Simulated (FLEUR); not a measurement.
# CrCuO2: parallel and opposed starts, part 2 of 4

Aim: find out whether CrCuO2 carries moments, and which collinear order costs least.

FLEUR MaX-R8.1; PBE; all-electron FLAPW, Dirac cores, scalar-relativistic bands.

So far, largest spin moment in the muffin-tin sphere (μB): step 2 (order 1, typed as ferro ++) 2.84.

## 3. Run 2 (antiferro q=(0,1/2,1/2) +-+-)

An opposed order shows whether neighbours prefer unlike signs.

The cell is doubled to 8 atoms to hold this order. The mesh is halved along the doubled vector, so that both cells sample the same points. The k list default-1 (kpts.xml, not shown) is a Γ-centred 8×4×8 mesh. The seed on Cu dies away in this run, so the pattern is judged on the other seeded atoms.

Input file inp.xml:

```
<?xml version="1.0" encoding="UTF-8" standalone="no"?>
<fleurInput fleurInputVersion="0.39">
   <comment>
      CrCuO2
   </comment>
   <calculationSetup>
      <cutoffs Kmax="4.4" Gmax="13.2" GmaxXC="13.2" numbands="0"/>
      <scfLoop itmax="90" minDistance="0.00002" maxIterBroyd="40" imix="Anderson" alpha="0.05" precondParam="0.7" spinf="2.0" sdNocoIR="T"/>
      <coreElectrons ctail="T" frcor="F" kcrel="0" coretail_lmax="0"/>
      <xcFunctional name="pbe" relativisticCorrections="F"/>
      <magnetism jspins="2"/>
      <soc l_soc="F" theta="0.0" phi="0.0" spav="F"/>
      <expertModes spex="0" secvar="F"/>
      <geometryOptimization l_f="F" forcealpha="1.0" forcemix="BFGS" epsdisp="0.00001" epsforce="0.00001"/>
      <ldaU l_linMix="F" mixParam="0.05" spinf="1.0"/>
   </calculationSetup>
   <cell>
      <bzIntegration valenceElectrons="74.0" mode="hist" fermiSmearingEnergy="0.00110248">
         <kPointListSelection listName="default-1"/>
         <xi:include xmlns:xi="http://www.w3.org/2001/XInclude" href="kpts.xml"> </xi:include>
      </bzIntegration>
      <xi:include xmlns:xi="http://www.w3.org/2001/XInclude" href="sym.xml"> </xi:include>
      <bulkLattice scale="1.0">
         <bravaisMatrix>
            <row-1>    2.8094558294428196     1.6220400793972072    10.7714389102200006</row-1>
            <row-2>   -5.6189116588856391     3.2440801587944144    21.5428778204400011</row-2>
            <row-3>   -2.8094558294428196    -1.6220400793972072    21.5428778204400011</row-3>
         </bravaisMatrix>
      </bulkLattice>
   </cell>
   <atomSpecies>
      <species name="Chromium (3.000" element="Cr" atomicNumber="24">
         <mtSphere radius="2.44" gridPoints="807" logIncrement="0.015"/>
         <atomicCutoffs lmax="10" lnonsphr="8"/>
         <electronConfig flipSpins="F">
            <coreConfig>(1s1/2) (2s1/2) (2p1/2) (2p3/2)</coreConfig>
            <valenceConfig>(3s1/2) (3p1/2) (3p3/2) (4s1/2) (3d3/2) (3d5/2)</valenceConfig>
            <stateOccupation state="(4s1/2)" spinUp="0.5" spinDown="0.5"/>
            <stateOccupation state="(3d3/2)" spinUp="1.0" spinDown="1.0"/>
            <stateOccupation state="(3d5/2)" spinUp="3.0" spinDown="0.0"/>
         </electronConfig>
         <energyParameters s="4" p="4" d="3" f="4"/>
         <lo type="SCLO" l="0" n="3" eDeriv="0"/>
         <lo type="SCLO" l="1" n="3" eDeriv="0"/>
      </species>
      <species name="Chromium (-3.000" element="Cr" atomicNumber="24">
         <mtSphere radius="2.44" gridPoints="807" logIncrement="0.015"/>
         <atomicCutoffs lmax="10" lnonsphr="8"/>
         <electronConfig flipSpins="F">
            <coreConfig>(1s1/2) (2s1/2) (2p1/2) (2p3/2)</coreConfig>
            <valenceConfig>(3s1/2) (3p1/2) (3p3/2) (4s1/2) (3d3/2) (3d5/2)</valenceConfig>
            <stateOccupation state="(4s1/2)" spinUp="0.5" spinDown="0.5"/>
            <stateOccupation state="(3d3/2)" spinUp="1.0" spinDown="1.0"/>
            <stateOccupation state="(3d5/2)" spinUp="0.0" spinDown="3.0"/>
         </electronConfig>
         <energyParameters s="4" p="4" d="3" f="4"/>
         <lo type="SCLO" l="0" n="3" eDeriv="0"/>
         <lo type="SCLO" l="1" n="3" eDeriv="0"/>
      </species>
      <species name="Copper (Cu1.001" element="Cu" atomicNumber="29">
         <mtSphere radius="2.17" gridPoints="717" logIncrement="0.017"/>
         <atomicCutoffs lmax="8" lnonsphr="6"/>
         <electronConfig flipSpins="F">
            <coreConfig>(1s1/2) (2s1/2) (2p1/2) (2p3/2) (3s1/2) (3p1/2) (3p3/2)</coreConfig>
            <valenceConfig>(4s1/2) (3d3/2) (3d5/2)</valenceConfig>
            <stateOccupation state="(4s1/2)" spinUp="1.0" spinDown="0.0"/>
         </electronConfig>
         <energyParameters s="4" p="4" d="3" f="4"/>
      </species>
      <species name="Copper (Cu-1.001" element="Cu" atomicNumber="29">
         <mtSphere radius="2.17" gridPoints="717" logIncrement="0.017"/>
         <atomicCutoffs lmax="8" lnonsphr="6"/>
         <electronConfig flipSpins="F">
            <coreConfig>(1s1/2) (2s1/2) (2p1/2) (2p3/2) (3s1/2) (3p1/2) (3p3/2)</coreConfig>
            <valenceConfig>(4s1/2) (3d3/2) (3d5/2)</valenceConfig>
            <stateOccupation state="(4s1/2)" spinUp="0.0" spinDown="1.0"/>
         </electronConfig>
         <energyParameters s="4" p="4" d="3" f="4"/>
      </species>
      <species name="Oxygen (O)" element="O" atomicNumber="8">
         <mtSphere radius="1.23" gridPoints="407" logIncrement="0.026"/>
         <atomicCutoffs lmax="6" lnonsphr="4"/>
         <electronConfig flipSpins="F">
            <coreConfig>(1s1/2)</coreConfig>
            <valenceConfig>(2s1/2) (2p1/2) (2p3/2)</valenceConfig>
            <stateOccupation state="(2p1/2)" spinUp="0.666667" spinDown="0.666667"/>
            <stateOccupation state="(2p3/2)" spinUp="1.333333" spinDown="1.333333"/>
         </electronConfig>
         <energyParameters s="2" p="2" d="3" f="4"/>
      </species>
   </atomSpecies>
   <atomGroups>
      <atomGroup species="Chromium (3.000">
         <relPos label="                   1">1.000/2.000 .0000000000 1.000/2.000</relPos>
         <force calculate="T" relaxXYZ="TTT"/>
      </atomGroup>
      <atomGroup species="Chromium (-3.000">
         <relPos label="                   2">1.000/2.000 1.000/2.000 1.000/2.000</relPos>
         <force calculate="T" relaxXYZ="TTT"/>
      </atomGroup>
      <atomGroup species="Copper (Cu1.001">
         <relPos label="                   3">.0000000000 .0000000000 .0000000000</relPos>
         <force calculate="T" relaxXYZ="TTT"/>
      </atomGroup>
      <atomGroup species="Copper (Cu-1.001">
         <relPos label="                   4">.0000000000 1.000/2.000 .0000000000</relPos>
         <force calculate="T" relaxXYZ="TTT"/>
      </atomGroup>
      <atomGroup species="Oxygen (O)">
         <relPos label="                   5">.1079200000 .0000000000 .1079200000</relPos>
         <relPos label="                   7">-.1079200000 .0000000000 -.1079200000</relPos>
         <force calculate="T" relaxXYZ="TTT"/>
      </atomGroup>
      <atomGroup species="Oxygen (O)">
         <relPos label="                   6">.1079200000 1.000/2.000 .1079200000</relPos>
         <relPos label="                   8">-.1079200000 1.000/2.000 -.1079200000</relPos>
         <force calculate="T" relaxXYZ="TTT"/>
      </atomGroup>
   </atomGroups>
   <output dos="F" band="F" slice="F">
      <bandDOS minEnergy="-.5*Htr" maxEnergy="0.5*Htr" sigma="0.015" storeEVData="T"/>
      <plotting iplot="0" polar="F">
         <plot TwoD="T" vec1="  1.0  0.0  0.0" vec2="  0.0  1.0  0.0" vec3="  0.0  0.0  1.0" zero="  0.0  0.0  0.0" file="plot"/>
      </plotting>
      <moessbauerParams electricFieldGradient="F" isomerShift="F" coreHyperfine="F" valenceHyperfine="F"/>
   </output>
</fleurInput>
```

Input file crystal.txt:

```
CrCuO2
&input film=F cartesian=F /
1.48670000000  0.85834664520  5.70000000000
-2.97340000000  1.71669329040  11.40000000000
-1.48670000000  -0.85834664520  11.40000000000
1.8897261246
1.0 1.0 1.0

8
24 0.50000000000  0.00000000000  0.50000000000 : 3.000
24 0.50000000000  0.50000000000  0.50000000000 : -3.000
29 0.00000000000  0.00000000000  0.00000000000 : 1.001
29 0.00000000000  0.50000000000  0.00000000000 : -1.001
8 0.10792000000  0.00000000000  0.10792000000
8 0.10792000000  0.50000000000  0.10792000000
8 0.89208000000  0.00000000000  0.89208000000
8 0.89208000000  0.50000000000  0.89208000000

&kpt div1=8 div2=4 div3=8 gamma=T /
```

Started as:

```bash
$ OMP_NUM_THREADS=1 inpgen -f crystal.txt > inpgen.log  # inp.xml is then edited as shown
$ OMP_NUM_THREADS=1 mpirun -n 4 fleur_MPI > fleur.log
```

Output:

```text
[banner, memory and clock lines left out]
Welcome to FLEUR        (www.flapw.de)
      MaX-Release 8.1          (www.max-centre.eu)

 ========== k-point set info ==========
 Selected k-point list: default-1
 k-point list type: mesh
 8 x 4 x 8
 Number of k points: 132

 ------------Calculation Setup---------------------------
 Number of PE/node        :            4
 Number of OMP-threads    :            1
 k-points in parallel     :            4
 pe's per k-point         :            1
 No of k-point loops      :           33
 Eigenvalue solver        :       lapack
 Number of basis functions:          912
 Approximate size of matrices (H+S) per k-point:         0.012 GB
 Iteration:     1   Distance:      43.36740867 me/bohr^3
 Iteration:     2   Distance:      36.13903562 me/bohr^3
 Iteration:     3   Distance:      18.22603947 me/bohr^3
 Iteration:     4   Distance:      13.70652300 me/bohr^3
 Iteration:     5   Distance:      16.68335554 me/bohr^3
 Iteration:     6   Distance:       9.24245784 me/bohr^3
 Iteration:     7   Distance:       3.28757953 me/bohr^3
 Iteration:     8   Distance:       2.50678456 me/bohr^3
 Iteration:     9   Distance:       0.81142609 me/bohr^3
 Iteration:    10   Distance:       0.94473908 me/bohr^3
 Iteration:    11   Distance:       0.48605912 me/bohr^3
 Iteration:    12   Distance:       0.20019703 me/bohr^3
 Iteration:    13   Distance:       0.10363864 me/bohr^3
 Iteration:    14   Distance:       0.09618287 me/bohr^3
 Iteration:    15   Distance:       0.01520600 me/bohr^3
 Iteration:    16   Distance:       0.00475234 me/bohr^3
 Iteration:    17   Distance:       0.00178581 me/bohr^3
 Iteration:    18   Distance:       0.00077225 me/bohr^3
 Iteration:    19   Distance:       0.00027789 me/bohr^3
 Iteration:    20   Distance:       0.00005159 me/bohr^3
 Iteration:    21   Distance:       0.00006649 me/bohr^3
 Iteration:    22   Distance:       0.00000864 me/bohr^3

 ********************************************************************
 Run finished successfully
 Stop message:
   all done
 ********************************************************************

--- out.xml (last complete iteration) ---
<iteration numberForCurrentRun="   22" overallNumber="   22">
         [... left out ...]
         <bandgap value="1.4156165130" units="eV"/>
         <sumValenceSingleParticleEnergies value="-20.2646839200" units="Htr"/>
         <FermiEnergy value="0.2812324295" units="Htr"/>
         <valenceDensity>
            <mtCharges spin="1">
               <mtCharge atomType="1" total="7.9748785" s="1.1700407" p="3.2527809" d="3.4294049" f="0.0850329"/>
               <mtCharge atomType="2" total="5.2289956" s="1.1537636" p="3.2336021" d="0.7135267" f="0.0869658"/>
               <mtCharge atomType="3" total="4.8977113" s="0.1793873" p="0.1244879" d="4.5681617" f="0.0178821"/>
               <mtCharge atomType="4" total="4.8884925" s="0.1861091" p="0.1254280" d="4.5510172" f="0.0181059"/>
               <mtCharge atomType="5" total="1.9089292" s="0.5928336" p="1.3137347" d="0.0021163" f="0.0002078"/>
               <mtCharge atomType="6" total="1.9066126" s="0.5922611" p="1.3114823" d="0.0025702" f="0.0002564"/>
            </mtCharges>
            <mtCharges spin="2">
               <mtCharge atomType="1" total="5.2289956" s="1.1537636" p="3.2336021" d="0.7135267" f="0.0869658"/>
               <mtCharge atomType="2" total="7.9748785" s="1.1700407" p="3.2527809" d="3.4294049" f="0.0850329"/>
               <mtCharge atomType="3" total="4.8884925" s="0.1861091" p="0.1254280" d="4.5510172" f="0.0181059"/>
               <mtCharge atomType="4" total="4.8977113" s="0.1793873" p="0.1244879" d="4.5681617" f="0.0178821"/>
               <mtCharge atomType="5" total="1.9066126" s="0.5922611" p="1.3114823" d="0.0025702" f="0.0002564"/>
               <mtCharge atomType="6" total="1.9089292" s="0.5928336" p="1.3137347" d="0.0021163" f="0.0002078"/>
            </mtCharges>
            <spinDependentCharge spin="1" total="37.0000000" interstitial="6.3788386" mtSpheres="30.6211614"/>
            <spinDependentCharge spin="2" total="37.0000000" interstitial="6.3788386" mtSpheres="30.6211614"/>
            <totalCharge value="74.0000000000"/>
         </valenceDensity>
         [... left out ...]
         <magneticMomentsInMTSpheres units="muBohr">
            <globalMagMoment atomType="1" vec="0.00000   0.00000   2.74588"/>
            <localMagMoment atomType="1" vec="0.00000   0.00000   2.74588"/>
            <globalMagMoment atomType="2" vec="0.00000   0.00000  -2.74588"/>
            <localMagMoment atomType="2" vec="0.00000   0.00000  -2.74588"/>
            <globalMagMoment atomType="3" vec="0.00000   0.00000   0.00923"/>
            <localMagMoment atomType="3" vec="0.00000   0.00000   0.00923"/>
            <globalMagMoment atomType="4" vec="0.00000   0.00000  -0.00923"/>
            <localMagMoment atomType="4" vec="0.00000   0.00000  -0.00923"/>
            <globalMagMoment atomType="5" vec="0.00000   0.00000   0.00232"/>
            <localMagMoment atomType="5" vec="0.00000   0.00000   0.00232"/>
            <globalMagMoment atomType="6" vec="0.00000   0.00000  -0.00232"/>
            <localMagMoment atomType="6" vec="0.00000   0.00000  -0.00232"/>
         </magneticMomentsInMTSpheres>
         [... left out ...]
         <totalEnergy value="    -5712.8685128967" units="Htr">
            <sumOfEigenvalues value="    -3265.8308808761">
               <coreElectrons value="-3245.5661969561"/>
               <valenceElectrons value="-20.2646839200"/>
            </sumOfEigenvalues>
            <densityCoulombPotentialIntegral value="-8712.5585565222"/>
            <densityEffectivePotentialIntegral value="-9058.9749828592"/>
            <chargeDenXCDenIntegral value="-267.1104193759"/>
            <FockExchangeEnergyValence value="0.0000000000"/>
            <FockExchangeEnergyCore value="0.0000000000"/>
         [... left out ...]
            <tkbTimesEntropy value="0.0000000000"/>
            <freeEnergy value="-5712.8685128967"/>
            <extrapolationTo0K value="-5712.8685128967"/>
         </totalEnergy>
         <densityConvergence units="me/bohr^3">
            <chargeDensity spin="1" distance="0.0000048589"/>
            <chargeDensity spin="2" distance="0.0000048529"/>
            <overallChargeDensity distance="0.0000086370"/>
            <spinDensity distance="0.0000044408"/>
         </densityConvergence>
      </iteration>
```

Run time: 29 min. Hardware: 4 MPI ranks of Arm Neoverse N1, shared host; peak memory 1.1 GiB; 1.9 h of CPU time.

Spin moment in the muffin-tin sphere by atom:

```
atom  spin moment in the muffin-tin sphere (μB)
 Cr1                                       2.75
 Cr2                                      -2.75
 Cu3                                       0.01
 Cu4                                      -0.01
  O5                                       0.00
  O6                                       0.00
  O7                                       0.00
  O8                                       0.00
```

Read from the output:

```yaml
free_energy: -155455.0717 eV
program_s_band_gap_on_this_mesh_in_a_metal_only_a_level_spacing: 1.416 eV
magnetization: 0 μB
final_state: antiferromagnetic
```

It lies 17.2 meV a seeded atom under the first start, and its largest moment is 2.75 μB against 2.84 μB.

## 4. Order 3, typed as antiferro q=(0,0,1/2) +-+-

Another pattern of signs weighs the neighbour shells otherwise.

This order needs a doubled cell of 8 atoms. The mesh is halved along the doubled vector, so that both cells sample the same points. The k list default-1 (kpts.xml, not shown) is a Γ-centred 8×8×4 mesh. The seed on Cu dies away in this run, so the pattern is judged on the other seeded atoms.

inp.xml, as its differences from that of step 3:

```diff
@@ -25,4 +25,4 @@
             <row-1>    2.8094558294428196     1.6220400793972072    10.7714389102200006</row-1>
-            <row-2>   -5.6189116588856391     3.2440801587944144    21.5428778204400011</row-2>
-            <row-3>   -2.8094558294428196    -1.6220400793972072    21.5428778204400011</row-3>
+            <row-2>   -2.8094558294428196     1.6220400793972072    10.7714389102200006</row-2>
+            <row-3>    0.0000000000000000    -6.4881603175888287    21.5428778204400011</row-3>
          </bravaisMatrix>
@@ -93,3 +93,3 @@
       <atomGroup species="Chromium (3.000">
-         <relPos label="                   1">1.000/2.000 .0000000000 1.000/2.000</relPos>
+         <relPos label="                   1">1.000/2.000 1.000/2.000 1.000/4.000</relPos>
          <force calculate="T" relaxXYZ="TTT"/>
@@ -97,3 +97,3 @@
       <atomGroup species="Chromium (-3.000">
-         <relPos label="                   2">1.000/2.000 1.000/2.000 1.000/2.000</relPos>
+         <relPos label="                   2">1.000/2.000 1.000/2.000 -1.000/4.000</relPos>
          <force calculate="T" relaxXYZ="TTT"/>
@@ -105,3 +105,3 @@
       <atomGroup species="Copper (Cu-1.001">
-         <relPos label="                   4">.0000000000 1.000/2.000 .0000000000</relPos>
+         <relPos label="                   4">.0000000000 .0000000000 1.000/2.000</relPos>
          <force calculate="T" relaxXYZ="TTT"/>
@@ -109,4 +109,3 @@
       <atomGroup species="Oxygen (O)">
-         <relPos label="                   5">.1079200000 .0000000000 .1079200000</relPos>
-         <relPos label="                   7">-.1079200000 .0000000000 -.1079200000</relPos>
+         <relPos label="                   5">.1079200000 .1079200000 .0539600000</relPos>
          <force calculate="T" relaxXYZ="TTT"/>
@@ -114,4 +113,11 @@
       <atomGroup species="Oxygen (O)">
-         <relPos label="                   6">.1079200000 1.000/2.000 .1079200000</relPos>
-         <relPos label="                   8">-.1079200000 1.000/2.000 -.1079200000</relPos>
+         <relPos label="                   6">.1079200000 .1079200000 -.4460400000</relPos>
+         <force calculate="T" relaxXYZ="TTT"/>
+      </atomGroup>
+      <atomGroup species="Oxygen (O)">
+         <relPos label="                   7">-.1079200000 -.1079200000 .4460400000</relPos>
+         <force calculate="T" relaxXYZ="TTT"/>
+      </atomGroup>
+      <atomGroup species="Oxygen (O)">
+         <relPos label="                   8">-.1079200000 -.1079200000 -.0539600000</relPos>
          <force calculate="T" relaxXYZ="TTT"/>
```

Input file crystal.txt:

```
CrCuO2
&input film=F cartesian=F /
1.48670000000  0.85834664520  5.70000000000
-1.48670000000  0.85834664520  5.70000000000
0.00000000000  -3.43338658080  11.40000000000
1.8897261246
1.0 1.0 1.0

8
24 0.50000000000  0.50000000000  0.25000000000 : 3.000
24 0.50000000000  0.50000000000  0.75000000000 : -3.000
29 0.00000000000  0.00000000000  0.00000000000 : 1.001
29 0.00000000000  0.00000000000  0.50000000000 : -1.001
8 0.10792000000  0.10792000000  0.05396000000
8 0.10792000000  0.10792000000  0.55396000000
8 0.89208000000  0.89208000000  0.44604000000
8 0.89208000000  0.89208000000  0.94604000000

&kpt div1=8 div2=8 div3=4 gamma=T /
```

Output:

```text
[banner, memory and clock lines left out]
Welcome to FLEUR        (www.flapw.de)
      MaX-Release 8.1          (www.max-centre.eu)

 ========== k-point set info ==========
 Selected k-point list: default-1
 k-point list type: mesh
 0 x 0 x 0
 Number of k points: 80

 [... set-up left out ...]
 Iteration:     1   Distance:      43.35483814 me/bohr^3
 Iteration:     2   Distance:      36.13159199 me/bohr^3
 Iteration:     3   Distance:      18.20570874 me/bohr^3
 Iteration:     4   Distance:      13.68707471 me/bohr^3
 Iteration:     5   Distance:      16.43809041 me/bohr^3
[...]
<sumOfEigenvalues value="    -3265.8296582259">
               <coreElectrons value="-3245.5655198498"/>
               <valenceElectrons value="-20.2641383761"/>
            </sumOfEigenvalues>
         [... left out ...]
            <freeEnergy value="-5712.8684932951"/>
            <extrapolationTo0K value="-5712.8684932951"/>
         </totalEnergy>
         <densityConvergence units="me/bohr^3">
            <chargeDensity spin="1" distance="0.0000061291"/>
            <chargeDensity spin="2" distance="0.0000061707"/>
            <overallChargeDensity distance="0.0000046042"/>
            <spinDensity distance="0.0000114056"/>
         </densityConvergence>
      </iteration>
```

Run time: 28 min. Hardware: 4 MPI ranks; peak memory 1.2 GiB.

Spin moment in the muffin-tin sphere by atom:

```
atom  spin moment in the muffin-tin sphere (μB)
 Cr1                                       2.75
 Cr2                                      -2.75
 Cu3                                       0.00
 Cu4                                       0.00
  O5                                       0.00
  O6                                       0.00
  O7                                       0.00
  O8                                       0.00
```

Numbers from this step:

* free energy: -155455.0711 eV
* program's band gap on this mesh (in a metal only a level spacing): 1.415 eV
* magnetization: 0 μB
* final state: antiferromagnetic

It lies 17.1 meV a seeded atom under the first start, and its largest moment is 2.75 μB against 2.84 μB.

[end of part 2 of 4]

[Logs and program files are shortened in this print: banners, set-up blocks, solver, clock and traceback lines can be left out without a mark of their own.]

[Logs are printed without paths, hosts, clocks, repeated set-up lines and the standing remarks that a program may print on its own settings, such as how far it seeks lower states.]

[Hosts, paths, dates, database ids (printed as entryN), source tags and the programs' standing remarks are cut or masked in the printed files.]

[Where a cell is said to come from a database of computed structures, the database is the Materials Project.]
